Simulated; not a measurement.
# ZnAu (Pm-3m): electron–phonon couplings under several functionals

Wanted: frequencies and mean-square deformation potentials of ZnAu (Pm-3m) by level of theory.

Main program and level: unnamed code; DFT PBE, scalar-relativistic, plane waves, PAW, in the first sound run; inputs show where later runs differ.

### 1. Starting point

Symmetry: Pm-3m, No. 221, cubic system. Conventional cell: a = 3.147 Å, b = 3.147 Å, c = 3.147 Å, α = 90.00°, β = 90.00°, γ = 90.00°. Zn has 8 Au at 2.73 Å nearest. Nearest to Au lie 8 Zn at 2.73 Å. Farther neighbours are not listed.

### 2. Relaxing cell and atoms

The structure is brought to rest under this functional.

input.yaml reads:

```yaml
crystal:
  lattice:
    - [3.147, 0.0, 0.0]
    - [0.0, 3.147, 0.0]
    - [0.0, 0.0, 3.147]
  atoms:
    - { symbol: Zn, position: [0.5, 0.5, 0.5] }
    - { symbol: Au, position: [0.0, 0.0, 0.0] }
kpoints:
  mp_grid: { grid: [10, 10, 10] }
hamiltonian:
  xc: pbe
scf:
  occupations: { method: gaussian, width: 0.1 }
output:
  forces: true
  stress: true
  eigenvalues: true
relax:
  adjacent_minimum: "off"
  f_tol: 0.005
  max_steps: 80
  cell: { stress_tol: 0.05 }
```

Started as:

```sh
$ dft run input.yaml --threads 8 --pin off --max-ram 20480MiB --backend cpu --events-out ev --progress --plain --runs-dir out
```

Numbers of over 12 decimals in the logs are rounded to 6 here.

The log of the run:

```text
[the first part of the log is left out]
  E_hartree    = 1401.935626
  E_xc         = -365.567717
  E_vxc        = -327.736308  (∫ρ·V_xc dr)
  E_paw        = -11533.795228  (= ΣΔE_a)
  E_vpaw       = -757.529774  (= ΣTr[D̂ρ^β])
  E_aug_tail   = 0.001005  (compensation charges beyond the density's cutoff)
  E_ewald      = -4065.515704
  E_smearing   = -0.002686  (= −TS)
  E_closure    = 0.000000  (closes the sum)
  Σ components = -16468.785003   (vs F -16468.785003, Δ=0.00e0)
--- Forces (eV/Å), atoms counted from 1 ---
  atom   1  Zn    -0.00000000    -0.00000000    -0.00000000
  atom   2  Au    -0.00000000    -0.00000000    -0.00000000
  max |Σ_I F_I| component: 4.08e-30 eV/Å
--- Stress (GPa, compression-positive) ---
        0.000320       0.000000      -0.000000
        0.000000       0.000320      -0.000000
       -0.000000      -0.000000       0.000320
  P = ⅓ Tr σ = 0.0003 GPa (0.003 kbar)
--- Band table (eV; the first three rows and the last of 56) ---
  k-point 0: bands = ["-89.7901", "-41.2081", "-41.2081", "-41.2081", "5.9839", "8.3225", "8.3225", "8.9352", "8.9352", "8.9352", "10.9809", "10.9809", "12.5976", "12.5976", "12.5976", "21.2078", "21.2078", "21.2078", "24.6894", "28.1054"]
  k-point 1: bands = ["-89.7900", "-41.2114", "-41.2079", "-41.2079", "6.1564", "8.3566", "8.3695", "8.9329", "8.9329", "8.9482", "10.9569", "11.0287", "12.4752", "12.4752", "12.5848", "19.9159", "21.5253", "21.5253", "25.4437", "27.9481"]
  k-point 2: bands = ["-89.7898", "-41.2201", "-41.2072", "-41.2072", "6.6589", "8.4497", "8.4914", "8.9280", "8.9280", "8.9827", "10.8902", "11.1512", "12.1768", "12.1768", "12.5508", "17.7880", "22.4087", "22.4087", "26.0638", "27.5480"]
  k-point 55: bands = ["-89.7877", "-41.2368", "-41.2368", "-41.2368", "8.6811", "8.6811", "8.6811", "9.2414", "9.2414", "10.0774", "10.0774", "10.0774", "13.2029", "13.2029", "17.5696", "19.6385", "19.9899", "19.9899", "19.9899", "21.9918"]
--- Relaxed structure (4 steps of the walk, 4 accepted, 1 SCFs on fresh bases) ---
  F+E_penalty+E_count = -16468.78500316 eV   max|allowed force component| = 1.118e-30 eV/Å   (the final SCF, on the basis selected at the relaxed cell)
  cell:  # Å, volume = 32.3119 Å³
    - [3.185084, 0, 0]
    - [0, 3.185084, 0]
    - [0, 0, 3.185084]
  atoms:
    - { symbol: Zn, position: [0.5, 0.5, 0.5] }
    - { symbol: Au, position: [0, 0, 0] }
```

Wall time 2.1 s (8 threads of Arm Neoverse V2, shared host); peak memory 0.36 GiB; 11 s of CPU time.

Step by step:

```csv
step,energy less that of the first step (eV),largest force component (eV/Å),pressure (GPa),volume (Å³)
1,0.0000,0.0000,4.71,31.17
2,-0.0115,0.0000,-1.99,32.89
3,-0.0155,0.0000,-0.17,32.36
4,-0.0155,0.0000,0.01,32.31
5,-0.0162,0.0000,0.00,32.31
```

The log counts 1 steps on a newly chosen plane-wave basis, not all of them marked here; energy and pressure can jump at such steps.

```csv
"conventional cell, symmetrised",before,after,change
a (Å),3.147,3.185,+1.2 %
b (Å),3.147,3.185,+1.2 %
c (Å),3.147,3.185,+1.2 %
volume (Å³/atom),15.58,16.16,+3.7 %
```

Final coordinates:

```
Zn Au
1.0
     3.18508    0.00000    0.00000
     0.00000    3.18508    0.00000
     0.00000    0.00000    3.18508
Zn Au
1 1
Direct
  0.50000 0.50000 0.50000
  0.00000 0.00000 0.00000
```

Numbers from this step:

```yaml
pressure: 3.20e-4 GPa
volume_per_atom: 16.16 Å³/atom
metallic_on_mesh: yes
gap_on_the_k_mesh: 0 eV
```

The largest force is now zero by symmetry and the largest stress component 3.2e-4 GPa, small enough for phonons.

### 3. Couplings from displaced supercells: Gaussian smearing of 0.3 eV

Displaced supercells give the couplings at their own wavevectors under any functional, without linear response.

input.yaml reads:

```yaml
crystal:
  lattice:
    - [3.1850844882, 0.0, 0.0]
    - [0.0, 3.1850844882, 0.0]
    - [0.0, 0.0, 3.1850844882]
  atoms:
    - { symbol: Zn, position: [0.5, 0.5, 0.5] }
    - { symbol: Au, position: [0.0, 0.0, 0.0] }
kpoints:
  mp_grid: { grid: [8, 8, 8] }
hamiltonian:
  xc: pbe
scf:
  occupations: { method: gaussian, width: 0.3 }
output:
  eigenvalues: true
phonons:
  method: fd
  supercell: [2, 2, 2]
  temperatures: { t_max: 1000, t_step: 50 }
  qpath:
    path:
      - [[0.0, 0.0, 0.0], [0.0, 0.5, 0.0], [0.5, 0.5, 0.0], [0.0, 0.0, 0.0], [0.5, 0.5, 0.5], [0.0, 0.5, 0.0]]
      - [[0.5, 0.5, 0.5], [0.5, 0.5, 0.0]]
    npoints: 10
  commensurate_couplings: { mesh: [16, 16, 16] }
```

The log of the run:

```text
[...]
Crystal: 16 atoms, lattice volume = 258.495 Å³
Basis set: ecut = 420 eV, 5041 PW (Γ), exchange–correlation on 90×90×90 points (8 copies of the dense FFT grid, shifted against one another)
Bands: 160, of which v1, the nominal top of the filled ones, is band 124 counted from 1 (123 counted from 0)
Symmetry: 384 space group operations
k-points: 10 of 64
[...]
SCF iter   1: F=—  HF=-131750.389341 eV  |F-HF|=—  |Δ(HF+E_count)|=         —  Δρ=1.04e-7  dr2=2.82e-11  ethr=1.00e-12  ⟨swp⟩=3.0  Hψ=3986  notcnv=0  defer=30
[...]
SCF iter   2: F=-131750.389341 eV  HF=-131750.389341 eV  |F-HF|=2.91e-11  |Δ(HF+E_count)|=  2.91e-11  Δρ=6.03e-8  dr2=8.40e-12  ethr=1.00e-12  ⟨swp⟩=6.3  Hψ=4926  notcnv=0
SCF 1 converged in 2 iterations: F = -131750.389341 eV  dr2 = 8.40e-12
[...]
Crystal: 2 atoms, lattice volume = 32.312 Å³
Basis set: ecut = 420 eV, 619 PW (Γ), exchange–correlation on 48×48×48 points (8 copies of the dense FFT grid, shifted against one another)
Bands: 20, of which v1, the nominal top of the filled ones, is band 16 counted from 1 (15 counted from 0)
Symmetry: 48 space group operations
k-points: 35 of 512
[...]
SCF iter   1: F=—  HF=-16468.797777 eV  |F-HF|=—  |Δ(HF+E_count)|=         —  Δρ=1.99e-3  dr2=1.17e-3  ethr=1.77e-3  ⟨swp⟩=4.8  Hψ=2750  notcnv=0
[...]
SCF iter   8: F=-16468.798668 eV  HF=-16468.798668 eV  |F-HF|=1.46e-11  |Δ(HF+E_count)|=  2.07e-10  Δρ=1.21e-7  dr2=2.09e-12  ethr=1.00e-12  ⟨swp⟩=2.6  Hψ=1511  notcnv=0
SCF 2 converged in 8 iterations: F = -16468.798668 eV  dr2 = 2.09e-12
[...]
NSCF: frozen V_eff on 165 k-points
phonons: the bands overlap, so this run is a metal and interpolates without the dipole-dipole term. If the crystal is really an insulator or semiconductor, its LO-TO splitting is missing
Symmetry: 6 space group operations
k-points: 13 of 64 (time reversal used)
iter 1 solved again at ethr=5.97e-8 eV; its pass at ethr=3.10e-3 eV (dr2=1.48e-4 eV) is discarded
[...]
SCF iter   8: F=-131750.389330 eV  HF=-131750.389330 eV  |F-HF|=5.82e-11  |Δ(HF+E_count)|=    0.00e0  Δρ=2.83e-8  dr2=1.94e-12  ethr=1.00e-12  ⟨swp⟩=5.2  Hψ=8558  notcnv=0
SCF 3 converged in 8 iterations: F = -131750.389330 eV  dr2 = 1.94e-12
[...]
Symmetry: 4 space group operations
k-points: 21 of 64 (time reversal used)
[...]
SCF iter   1: F=—  HF=-131750.389339 eV  |F-HF|=—  |Δ(HF+E_count)|=         —  Δρ=1.17e-4  dr2=2.45e-5  ethr=3.67e-9  ⟨swp⟩=3.0  Hψ=12106  notcnv=0  defer=25
eigensolver tolerance schedule calibrated: the retry pair's looser diagonalisation under-reported the residual by θ = 0.63 (0.11/decade); ethr = c·dr2/N_el runs at the constant in force after the calibration composes with the one it found (an armed cap, an earlier calibration), c = 8.9e-2
SCF iter   2: F=—  HF=-131750.389331 eV  |F-HF|=—  |Δ(HF+E_count)|=   7.95e-6  Δρ=5.60e-5  dr2=5.54e-6  ethr=3.67e-9  ⟨swp⟩=2.0  Hψ=4716  notcnv=0  defer=25
[...]
SCF iter   9: F=-131750.389329 eV  HF=-131750.389329 eV  |F-HF|=5.82e-11  |Δ(HF+E_count)|=  5.82e-11  Δρ=1.52e-8  dr2=5.53e-13  ethr=1.00e-12  ⟨swp⟩=5.0  Hψ=11834  notcnv=0
SCF 4 converged in 9 iterations: F = -131750.389329 eV  dr2 = 5.53e-13
[...]
SCF converged after 2 iterations
Free energy (F): -131750.389341 eV
[...]
Internal energy: -131750.235145 eV  (E = F + TS)
E sigma→0 (E₀):  -131750.312243 eV
Entropy (-TS):   -0.154197 eV (-9.637 meV/atom)
Fermi energy:    16.230536 eV
[...]
--- Band table (eV; the first three rows and the last of 10) ---
  k-point 0: bands = [... 120 lower, 14.4372, 14.4372, 14.4372, 14.4372, 14.4372, 17.0056, 17.0056, 17.0056, ... 32 higher]
  k-point 1: bands = [... 120 lower, 14.1822, 14.1822, 14.6913, 15.2553, 15.2553, 17.0807, 17.7764, 18.1468, ... 32 higher]
  k-point 2: bands = [... 120 lower, 14.0313, 14.0313, 16.7629, 16.7629, 16.8340, 16.8340, 16.8340, 16.8340, ... 32 higher]
  k-point 9: bands = [... 120 lower, 18.8750, 18.8750, 18.8750, 18.8750, 18.8750, 18.8750, 18.8750, 18.8750, ... 32 higher]
--- Phonons: 2 displaced members + reference (amplitude 0.0025 Å, Σ member SCF iterations 17) ---
  symmetry images taken by strict's conditions (phonons.symmetry_images: auto; settled by the electron–phonon couplings asked for (phonons.commensurate_couplings))
  ASR residual: 7.628e-4 → 0.000e0 eV/Å²; symmetrization residual: 2.368e-5 eV/Å²
  largest component of a force at the reference: 2.8e-28 eV/Å
  ASR residual per site (eV/Å²): 2.11e-4 7.63e-4
  Γ frequencies (cm⁻¹): 0.00 0.00 0.00 130.00 130.00 130.00
  density of states and harmonic sums: on the 20×20×20 q-mesh, interpolated from the force constants of a 2×2×2 supercell (no non-analytic term)
  largest difference from the sums on the solved wave vectors: F 5.92e-2 eV, S 9.15e-5 and C_V 3.23e-5 eV/K
  zero-point energy: 0.034375 eV/cell   skipped modes (ω ≤ 0): 3   left out of the sums: 6.25e-5 of the cell's modes: C_V's classical limit lies that fraction below 3 k_B per atom; for a crystal, a wire or a layer, F and S can be off by more, and a phonons.interpolated_qmesh denser along its periods is the remedy for the sampling
--- Electron–phonon couplings at the supercell's wavevectors ---
  state of the undisplaced supercell: not shown to be the lowest
  width 0.196 eV: 0.1473 states/eV per spin and cell of the deck; 1.0 effective pairs of levels carry the sum of the wavevector with the fewest (too few for a mean over the Fermi surface: type a denser kpoints.mp_grid, or phonons.commensurate_couplings.mesh where the run serves it)
[...]
the sum of the mean-square elements of a wavevector's modes changes by up to 60832599 % from one width to the next
  largest symmetry spillage (the part of a state that a symmetry operation carries out of the states read, times the state's relative weight): 2.4e-15; largest part of a state at the Fermi level at other wavevectors: 1.6e-15; largest part that the displaced supercells' bands leave out of one (if empty, times its weight): 9.9e-7; largest element of a rigid motion over the largest of one site's: 3.0e-15
--- Electron–phonon couplings at the supercell's wavevectors, on the mesh [16, 16, 16] ---
  state of the deck's cell: not shown to be the lowest (behind its own solve no lower one is searched for)
  the Fermi level of this mesh's own levels, counted from the SCF's: 0.0422 eV
[...]
```

Wall time 22 s (8 threads); peak memory 2.1 GiB.

The column dr2 measures how far the density is from self-consistency, as an energy; F and HF (Harris–Foulkes) agree once it is small.

This step gave:

* zero point energy: 0.03437 eV/cell
* share of imaginary modes in the plain interpolation between solved wavevectors: 0
* highest frequency, solved or plainly interpolated: 161.7 cm⁻¹
* Debye temperature (second moment): 193 K

At the supercell's wavevectors; few wavevectors, no converged lambda. Couplings at the supercell's wavevectors:

```csv
channel,q1,q2,q3,star,mode,omega (meV),"lambda, width 0.196 eV","lambda, width 0.393 eV","<D²> (eV/Å)², width 0.196 eV","<D²> (eV/Å)², width 0.393 eV"
1,0,0,0,1,4,16.12,2.12e-9,0.001089,9.61e-9,0.005845
1,0,0,0,1,5,16.12,2.12e-9,0.001089,9.61e-9,0.005845
1,0,0,0,1,6,16.12,2.12e-9,0.001089,9.61e-9,0.005845
1,0,0,0.5,3,1,5.955,0.00141,0.06049,0.03393,0.4843
1,0,0,0.5,3,2,5.955,0.00141,0.06049,0.03393,0.4843
1,0,0,0.5,3,3,11.48,0.01222,0.03493,1.093,1.039
1,0,0,0.5,3,4,14.22,1.53e-6,0.003306,7.00e-5,0.05012
1,0,0,0.5,3,5,14.22,1.53e-6,0.003306,7.00e-5,0.05012
1,0,0,0.5,3,6,19.14,0.07794,0.193,6.435,5.299
1,0,0.5,0.5,3,1,1.58,0.02443,0.0835,0.00303,0.01907
1,0,0.5,0.5,3,2,1.58,0.02443,0.0835,0.00303,0.01907
1,0,0.5,0.5,3,3,6.975,1.48e-13,1.07e-4,5.59e-13,7.44e-4
1,0,0.5,0.5,3,4,14.38,6.20e-8,1.22e-4,3.29e-7,0.001195
1,0,0.5,0.5,3,5,20.04,0.005584,0.0178,0.07072,0.4152
1,0,0.5,0.5,3,6,20.04,0.005584,0.0178,0.07072,0.4152
1,0.5,0.5,0.5,1,1,9.266,0.05249,0.1627,2.087,2.049
1,0.5,0.5,0.5,1,2,9.266,0.05249,0.1627,2.087,2.049
1,0.5,0.5,0.5,1,3,9.266,0.05249,0.1627,2.087,2.049
1,0.5,0.5,0.5,1,4,16.62,0.02922,0.09358,1.242,1.259
1,0.5,0.5,0.5,1,5,16.62,0.02922,0.09358,1.242,1.259
1,0.5,0.5,0.5,1,6,16.62,0.02922,0.09358,1.242,1.259
```

At the supercell's wavevectors; few wavevectors, no converged lambda. The same on a denser k mesh:

```csv
channel,q1,q2,q3,star,mode,omega (meV),"lambda, width 0.196 eV","lambda, width 0.393 eV","<D²> (eV/Å)², width 0.196 eV","<D²> (eV/Å)², width 0.393 eV"
1,0,0,0,1,4,16.12,0.00533,0.01193,0.01223,0.05396
1,0,0,0,1,5,16.12,0.00533,0.01193,0.01223,0.05396
1,0,0,0,1,6,16.12,0.00533,0.01193,0.01223,0.05396
1,0,0,0.5,3,1,5.955,0.2556,0.1721,0.8323,0.945
1,0,0,0.5,3,2,5.955,0.2556,0.1721,0.8323,0.945
1,0,0,0.5,3,3,11.48,0.1134,0.06522,1.373,1.331
1,0,0,0.5,3,4,14.22,0.03881,0.02972,0.2393,0.3092
1,0,0,0.5,3,5,14.22,0.03881,0.02972,0.2393,0.3092
1,0,0,0.5,3,6,19.14,0.2867,0.1435,3.201,2.703
1,0,0.5,0.5,3,1,1.58,0.1363,0.1864,0.03082,0.05868
1,0,0.5,0.5,3,2,1.58,0.1363,0.1864,0.03082,0.05868
1,0,0.5,0.5,3,3,6.975,0.01486,0.04807,0.102,0.4594
1,0,0.5,0.5,3,4,14.38,1.09e-4,2.24e-4,0.001059,0.003022
1,0,0.5,0.5,3,5,20.04,0.04281,0.02443,0.9888,0.7853
1,0,0.5,0.5,3,6,20.04,0.04281,0.02443,0.9888,0.7853
1,0.5,0.5,0.5,1,1,9.266,0.05305,0.09155,1.446,1.522
1,0.5,0.5,0.5,1,2,9.266,0.05305,0.09155,1.446,1.522
1,0.5,0.5,0.5,1,3,9.266,0.05305,0.09155,1.446,1.522
1,0.5,0.5,0.5,1,4,16.62,0.05002,0.08098,1.457,1.438
1,0.5,0.5,0.5,1,5,16.62,0.05002,0.08098,1.457,1.438
1,0.5,0.5,0.5,1,6,16.62,0.05002,0.08098,1.457,1.438
```

Among the solved wavevectors the lowest mode, translations apart, is 12.7 cm⁻¹, so these are real on this k mesh.

### 4. Couplings from displaced supercells: r2SCAN at the same cell, Gaussian smearing of 0.3 eV

Displaced supercells give the couplings at their own wavevectors under any functional, without linear response.

This step: DFT r2SCAN, scalar-relativistic, plane waves, PAW.

Changes to input.yaml since step 3:

```diff
@@ -11,3 +11,3 @@
 hamiltonian:
-  xc: pbe
+  xc: r2scan
 scf:
@@ -25,2 +25,2 @@
     npoints: 10
-  commensurate_couplings: { mesh: [16, 16, 16] }
+  commensurate_couplings: {}
```

The log of the run:

```text
[...]
Crystal: 16 atoms, lattice volume = 258.495 Å³
Basis set: ecut = 500 eV, 6619 PW (Γ), exchange–correlation on 240×240×240 points (125 copies of the dense FFT grid, shifted against one another)
Bands: 160, of which v1, the nominal top of the filled ones, is band 124 counted from 1 (123 counted from 0)
Symmetry: 384 space group operations
k-points: 10 of 64
[...]
SCF iter   1: F=—  HF=-131916.949718 eV  |F-HF|=—  |Δ(HF+E_count)|=         —  Δρ=2.88e-8  dr2=7.55e-13  dr2_τ=2.37e-13  ethr=1.00e-12  ⟨swp⟩=3.0  Hψ=3982  notcnv=0  defer=54
[...]
SCF iter   2: F=-131916.949718 eV  HF=-131916.949718 eV  |F-HF|=5.82e-11  |Δ(HF+E_count)|=    0.00e0  Δρ=1.42e-8  dr2=1.73e-13  dr2_τ=3.37e-14  ethr=1.00e-12  ⟨swp⟩=6.4  Hψ=4743  notcnv=0
SCF 1 converged in 2 iterations: F = -131916.949718 eV  dr2 = 1.73e-13
[...]
SCF iter   2: F=-131916.949718 eV  HF=-131916.949718 eV  |F-HF|=8.73e-11  |Δ(HF+E_count)|=  5.82e-11  Δρ=8.45e-9  dr2=7.30e-14  dr2_τ=9.89e-15  ethr=1.00e-12  ⟨swp⟩=3.8  Hψ=4055  notcnv=0
SCF 2 converged in 2 iterations: F = -131916.949718 eV  dr2 = 7.30e-14
[...]
Symmetry: 6 space group operations
k-points: 13 of 64 (time reversal used)
[...]
SCF iter   8: F=-131916.949708 eV  HF=-131916.949708 eV  |F-HF|=0.00e0  |Δ(HF+E_count)|=  2.91e-11  Δρ=2.84e-8  dr2=1.80e-12  dr2_τ=1.90e-13  ethr=1.00e-12  ⟨swp⟩=5.5  Hψ=8698  notcnv=0
SCF 3 converged in 8 iterations: F = -131916.949708 eV  dr2 = 1.80e-12
[...]
SCF iter   8: F=-131916.949707 eV  HF=-131916.949707 eV  |F-HF|=2.91e-11  |Δ(HF+E_count)|=  2.91e-11  Δρ=2.81e-8  dr2=2.24e-12  dr2_τ=4.34e-14  ethr=1.00e-12  ⟨swp⟩=5.0  Hψ=9838  notcnv=0
SCF 4 converged in 8 iterations: F = -131916.949707 eV  dr2 = 2.24e-12
[...]
SCF converged after 2 iterations
Free energy (F): -131916.949718 eV
[...]
Internal energy: -131916.797386 eV  (E = F + TS)
E sigma→0 (E₀):  -131916.873552 eV
Entropy (-TS):   -0.152332 eV (-9.521 meV/atom)
Fermi energy:    16.105981 eV
[...]
--- Band table (eV; the first three rows and the last of 10) ---
  k-point 0: bands = [... 120 lower, 14.2699, 14.2699, 14.2699, 14.2699, 14.2699, 16.8629, 16.8629, 16.8629, ... 32 higher]
  k-point 1: bands = [... 120 lower, 13.9273, 13.9273, 14.4910, 15.0991, 15.0991, 16.9447, 17.9901, 18.0853, ... 32 higher]
  k-point 2: bands = [... 120 lower, 13.7381, 13.7381, 16.7172, 16.7172, 16.7306, 16.7306, 16.7306, 16.7306, ... 32 higher]
  k-point 9: bands = [... 120 lower, 18.9930, 18.9930, 18.9930, 18.9930, 18.9930, 18.9930, 18.9930, 18.9930, ... 32 higher]
[...]
ASR residual: 2.619e-4 → 0.000e0 eV/Å²; symmetrization residual: 2.298e-5 eV/Å²
  largest component of a force at the reference: 2.4e-27 eV/Å
  ASR residual per site (eV/Å²): 2.62e-4 1.83e-4
  Γ frequencies (cm⁻¹): 0.00 0.00 0.00 121.35 121.35 121.35
[...]
--- Electron–phonon couplings at the supercell's wavevectors ---
  state of the undisplaced supercell: not shown to be the lowest
[...]
```

The job ended after 32 s (8 threads; peak memory 3.1 GiB; 3.9 min of CPU time).

This step gave:

| Quantity | Value |
| --- | --- |
| zero point energy | 0.03207 eV/cell |
| highest frequency, solved or plainly interpolated | 153.3 cm⁻¹ |
| Debye temperature (second moment) | 182 K |

At the supercell's wavevectors; few wavevectors, no converged lambda. Couplings at the supercell's wavevectors:

```csv
channel,q1,q2,q3,star,mode,omega (meV),"lambda, width 0.196 eV","lambda, width 0.393 eV","<D²> (eV/Å)², width 0.196 eV","<D²> (eV/Å)², width 0.393 eV"
1,0,0,0,1,4,15.04,1.11e-10,6.52e-4,4.46e-10,0.003011
1,0,0,0,1,5,15.04,1.11e-10,6.52e-4,4.46e-10,0.003011
1,0,0,0,1,6,15.04,1.11e-10,6.52e-4,4.46e-10,0.003011
1,0,0,0.5,3,1,4.963,0.002071,0.09975,0.03268,0.5619
1,0,0,0.5,3,2,4.963,0.002071,0.09975,0.03268,0.5619
1,0,0,0.5,3,3,11.04,0.01625,0.04086,1.269,1.139
1,0,0,0.5,3,4,13.39,9.89e-7,0.003579,3.77e-5,0.04871
1,0,0,0.5,3,5,13.39,9.89e-7,0.003579,3.77e-5,0.04871
1,0,0,0.5,3,6,18.33,0.1038,0.2426,7.412,6.184
1,0,0.5,0.5,3,1,1.119,0.0446,0.1637,0.002929,0.01896
1,0,0.5,0.5,3,2,1.119,0.0446,0.1637,0.002929,0.01896
1,0,0.5,0.5,3,3,6.045,4.12e-15,6.66e-5,1.23e-14,3.51e-4
1,0,0.5,0.5,3,4,13.56,4.40e-8,1.53e-4,2.20e-7,0.001347
1,0,0.5,0.5,3,5,19,0.005913,0.02176,0.07115,0.4616
1,0,0.5,0.5,3,6,19,0.005913,0.02176,0.07115,0.4616
1,0.5,0.5,0.5,1,1,8.538,0.05935,0.2147,2.4,2.38
1,0.5,0.5,0.5,1,2,8.538,0.05935,0.2147,2.4,2.38
1,0.5,0.5,0.5,1,3,8.538,0.05935,0.2147,2.4,2.38
1,0.5,0.5,0.5,1,4,15.62,0.03218,0.1181,1.445,1.454
1,0.5,0.5,0.5,1,5,15.62,0.03218,0.1181,1.445,1.454
1,0.5,0.5,0.5,1,6,15.62,0.03218,0.1181,1.445,1.454
```

Among the solved wavevectors the lowest mode, translations apart, is 9 cm⁻¹, so these are real on this k mesh.

Between step 3 and this run (r2SCAN and cutoff 500 eV) the value for the highest frequency, solved or plainly interpolated moves from 162 cm⁻¹ to 153 cm⁻¹ (-5 %).

(Continued in part 2 of 2.)

[Logs are printed without paths, hosts, clocks, repeated set-up lines and the standing remarks that a program may print on its own settings, such as how far it seeks lower states.]

[Hosts, paths, dates, database ids (printed as entryN), source tags and the programs' standing remarks are cut or masked in the printed files.]
